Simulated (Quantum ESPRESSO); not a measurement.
# T-HfS2: band edges from 1 to 2 sheets (PBEsol, Quantum ESPRESSO)

How do the band edges of T-HfS2 move as sheets are stacked?

All values are computed: Quantum ESPRESSO 7.5, PBEsol, plane waves, scalar-relativistic unless marked; slabs or sheets with vacuum, the vacuum level from the planar mean of the electrostatic potential.

```
sheets  ionisation potential (eV)  affinity (eV)  gap (eV)        gap on the path
     1                       6.43           5.12      1.31  indirect, from Γ to M
     2                       6.41           5.16      1.25  indirect, from Γ to M
```

From 1 to 2 sheets the gap goes from 1.31 to 1.25 eV: the valence top moves up by 0.02 eV and the conduction bottom down by 0.04 eV. So the edges barely feel the neighbouring sheet.

Kohn–Sham gaps are too small, and the added screening by further sheets, which shifts true quasiparticle edges, is missing.

Wall times in the study that this comes from, which may hold more runs than are used here (HfS2, cutoff 544.2 eV), on shared hosts:

| program | run | level | atoms | k-mesh | hardware | wall time |
| --- | --- | --- | --- | --- | --- | --- |
| Quantum ESPRESSO's pw.x | relaxation of atoms | PBEsol+D3(BJ) | 3 | 6×6×1 | 4 MPI ranks of Arm Neoverse V2 | 41 s |
| Quantum ESPRESSO's pw.x | SCF | PBEsol | 3 | 12×12×1 | 4 MPI ranks of Arm Neoverse V2 | 24 s |
| Quantum ESPRESSO's pp.x and average.x | post-processing | PBEsol | 3 | 12×12×1 | 1 thread of Arm Neoverse V2 | 2.1 s |
| Quantum ESPRESSO's pw.x | bands at fixed density | PBEsol | 3 | – | 4 MPI ranks of Arm Neoverse V2 | 24 s |
| Quantum ESPRESSO's pw.x | relaxation of atoms | PBEsol+D3(BJ) | 6 | 6×6×1 | 4 MPI ranks of Arm Neoverse V1 | 8.5 min |
| Quantum ESPRESSO's pw.x | SCF | PBEsol | 6 | 12×12×1 | 4 MPI ranks of Arm Neoverse V1 | 75 s |
| Quantum ESPRESSO's pp.x and average.x | post-processing | PBEsol | 6 | 12×12×1 | 1 thread of Arm Neoverse V1 | 2.8 s |
| Quantum ESPRESSO's pw.x | bands at fixed density | PBEsol | 6 | – | 4 MPI ranks of Arm Neoverse V1 | 91 s |

Each time is that of one step. Some steps read the files of earlier runs, which need not all be listed here.

[Logs are printed without paths, hosts, clocks, repeated set-up lines and the standing remarks that a program may print on its own settings, such as how far it seeks lower states.]
